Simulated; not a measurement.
# Simulated XPS, UPS and emission spectra of MgSe, part 3 of 3

What would valence photoemission of MgSe look like, and what sets its shape?

DFT, PBEsol, plane-wave PAW, default files, scalar-relativistic (the session's first sound run).

So far. Step 5 (With RPBE): At this level the gap is 1.96 eV on the path. Step 6 (With r²SCAN): At this level the gap is 2.50 eV on the path.

The database entry behind the starting cell differs from later determinations by our own check (0.1 to 0.3 % short, probably kX units), so it need not match the best structure at ambient conditions.

## Step 8: Other settings (continued)

The DOS has structure finer than the step of the table below, so its rows give means over 1 eV, whole bins alone (the curve runs from -14.6 to 6.44 eV). Peaks (eV: height): total -11.8: 3.31, -4.2: 3.09, 4.3: 2.09, 5.7: 1.91; Se 4p -4.2: 2.57, -1.9: 1.77; Se 4s -11.8: 3.21; Mg 3s -12.3: 0.164, -4.2: 0.417, 4.2: 0.712, 5.7: 0.152; Mg 3p* 4.3: 1.07, 5.7: 1.65.

* holds the states left over by the projection beside any projected weight of its own. DOS against E, zero at the valence-band maximum; means over each step; values in states/eV/cell:

```csv
E (eV),total,Se 4p,Se 4s,Mg 3s,Mg 3p*
-14,0,0,0,0,0
-13,0.240,0.00211,0.169,0.0679,9.9e-6
-12,1.76,0.0143,1.63,0.111,0.00524
-11,0,0,0,0,0
-10,0,0,0,0,0
-9,0,0,0,0,0
-8,0,0,0,0,0
-7,0,0,0,0,0
-6,0,0,0,0,0
-5,0.309,0.230,0.00419,0.0737,0.00149
-4,1.37,1.11,0.0423,0.198,0.0157
-3,0.895,0.786,0.0239,0.0590,0.0260
-2,1.53,1.42,0.0119,0.0530,0.0528
-1,1.65,1.59,0.00410,0.0108,0.0477
0,0.244,0.238,4.9e-4,5.8e-4,0.00443
1,0,0,0,0,0
2,0.0938,0.00687,0.00370,0.0751,0.00816
3,0.371,0.0461,0.0159,0.229,0.0803
4,1.30,0.153,0.0492,0.472,0.627
5,0.837,0.0557,0.0147,0.127,0.640
```

This run's widths, added to any smearing of the DOS itself: Gaussian 0.1 eV, Lorentzian 0.1 eV. The intensity by binding energy, zero at the valence-band maximum; values in % of the maximum within 13 eV:

```csv
binding energy (eV),21.2 eV,60 eV,100 eV,1486.7 eV,9251.7 eV
-1,0.667,0.110,0.110,0.285,0.0774
0,6.59,0.929,0.958,2.72,0.680
1,84.8,12.0,12.3,34.9,8.65
2,72.1,11.8,11.7,30.3,7.78
3,42.0,8.03,7.82,18.4,5.19
4,73.2,17.1,16.0,33.1,9.70
5,11.3,3.24,2.83,5.09,1.39
6,0.592,0.166,0.156,0.293,0.104
7,0.276,0.105,0.101,0.166,0.0780
8,0.167,0.106,0.104,0.143,0.0899
9,0.113,0.152,0.150,0.176,0.139
10,0.0827,0.317,0.314,0.331,0.303
11,-,1.45,1.44,1.45,1.42
12,-,74.4,73.9,73.3,72.9
13,-,7.13,6.72,6.09,5.83
14,-,0.336,0.328,0.326,0.311
```

Spectra as before, but with a recipe of its own (widths, and in some runs the light), which changes peak heights and what is resolved: Gaussian 0.1 eV, Lorentzian 0.1 eV plus 0 times the binding energy, linear light, analyser at 10°, Fermi edge at 20 K; some photon energies differ too.

Side by side:

```csv
quantity,this run,base run,difference
gap on the k-mesh (eV),1.6353,1.7751,-0.140
```

The two runs differ clearly in the gap on the k-mesh: 1.64 eV against 1.78 eV.

The gap on the k-mesh moves by 0.14 eV at most against the base run.

## Step 9: Other settings: scf.algorithm = "direct_min"

This step: DFT, PBEsol, plane-wave PAW, default files, scalar-relativistic; changed: scf.algorithm = "direct_min".

The input, input.yaml:

```yaml
crystal:
  lattice:
    - [0.0, 2.7255, 2.7255]
    - [2.7255, 0.0, 2.7255]
    - [2.7255, 2.7255, 0.0]
  atoms:
    - { symbol: Se, position: [0.5, 0.5, 0.5] }
    - { symbol: Mg, position: [0.0, 0.0, 0.0] }
kpoints:
  mp_grid: { grid: [10, 10, 10] }
scf:
  occupations: { method: fermi_dirac, width: 0.02 }
  n_extra_bands: 8
  algorithm: direct_min
hamiltonian:
  xc: pbesol
  pseudopotentials: { kind: paw }
output:
  forces: true
  stress: true
  dos:
    projected: true
    de: 0.05
    e_range: [-36, 12]
    nscf_kmesh: { grid: [16, 16, 16] }
```

Command:

```console
$ dft run input.yaml --threads 2 --pin off --max-ram 4096MiB --backend cpu --events-out ev --progress --plain --runs-dir out
```

Run time: 4.8 s. Hardware: 2 threads of Arm Neoverse V1, shared host; peak memory 0.35 GiB; 9.2 s of CPU time.

Numbers from this step:

| Property | Result |
| --- | --- |
| free energy | -7338.7844 eV |
| Fermi energy | 8.567 eV |
| pressure | -0.04834 GPa |
| gap on the k-mesh | 1.775 eV |
| share of occupied states in no projected shell | 0.0192 of the occupied states in the window |

Side by side:

```csv
quantity,this run,base run,difference
gap on the k-mesh (eV),1.7751,1.7751,-4.5e-5
```

The gap on the k-mesh moves by 0.00 eV at most against the base run, and the converged energy is the same to the last digits.

## Step 10: What came out

```
least gap on the mesh and the path                           : 1.78 eV
strongest listed peak within 13 eV of the zero, at 1486.7 eV : 1.1 eV binding, mostly Se 4p
strongest listed peak within 13 eV of the zero, at 21.2 eV   : 1.1 eV binding, mostly Se 4p
PBEsol (4.6 s on 2 threads)                                  : gap 1.78 eV, highest Al Kα peak within 13 eV at 1.1 eV (Se 4p)
spin–orbit (50 s on 2 threads)                               : gap 1.64 eV, highest Al Kα peak within 13 eV at 11.8 eV (Se 4s)
PBE0 (19 s on 2 threads)                                     : gap 3.37 eV on a coarse mesh, an upper bound, highest Al Kα peak within 13 eV at 12.8 eV (Se 4s)
RPBE (4.6 s on 2 threads)                                    : gap 1.96 eV, highest Al Kα peak within 13 eV at 11.7 eV (Se 4s)
r²SCAN (8.4 s on 2 threads)                                  : gap 2.50 eV, highest Al Kα peak within 13 eV at 12.1 eV (Se 4s)
volume × 0.96 (4.5 s on 2 threads)                           : gap 1.84 eV, highest Al Kα peak within 13 eV at 11.8 eV (Se 4s)
other settings (25 s on 2 threads)                           : gap 1.64 eV, highest Al Kα peak within 13 eV at 11.8 eV (Se 4s)
other settings #2 (4.8 s on 2 threads)                       : gap 1.78 eV, highest Al Kα peak within 13 eV at 11.8 eV (Se 4s)
```

MgSe is an insulator or semiconductor at the base level (gap 1.78 eV), and its valence spectrum changes with photon energy as the shells' cross sections do. At 21.2 eV the valence spectrum has its highest listed peaks within 10.2 eV at 1.1 eV (Se 4p) and 3.9 eV (Se 4p). At 1486.7 eV the valence spectrum has its highest listed peaks within 13 eV at 1.1 eV (Se 4p), 3.9 eV (Se 4p) and 11.8 eV (Se 4s). The shell named is the one with most of the intensity, cross sections included, not always the one with most states there. In the main run, from 1486.7 eV towards hard X-rays the Se 4s share grows by 17 points, as its cross section falls more slowly with photon energy than those of the shells it gains on. With spin-orbit coupling on, the gap on the path moves from 1.78 to 1.64 eV. On its own mesh the hybrid gives a gap of 3.37 eV; that mesh may miss the band edges, so it is an upper bound and isn't set against the base run's. With RPBE, the gap on the path moves from 1.78 to 1.96 eV. With r²SCAN, the gap on the path moves from 1.78 to 2.50 eV. At 21.2 eV the area is led by Se 4p (100 %), at 5414.7 eV by Se 4s (50 %), a shell that the model's window at 21.2 eV leaves out. These are Kohn–Sham levels; self-energy shifts and satellites are missing. Each run has its own recipe for the spectra (widths, photon energies, in some runs the light), so peak heights and places can differ between runs for that reason too. Semilocal Kohn–Sham gaps are too small as a rule.

[Logs are printed without paths, hosts, clocks, repeated set-up lines and the standing remarks that a program may print on its own settings, such as how far it seeks lower states.]

[Hosts, paths, dates, database ids (printed as entryN), source tags and the programs' standing remarks are cut or masked in the printed files.]

[Maps of the electrostatic potential energy from the program leave out the sawtooth potential of an applied field or a dipole correction, so their vacuum need not be flat; work functions include it.]

[Peak lists hold at most the 14 tallest peaks of each spectrum; further lines can be left out.]
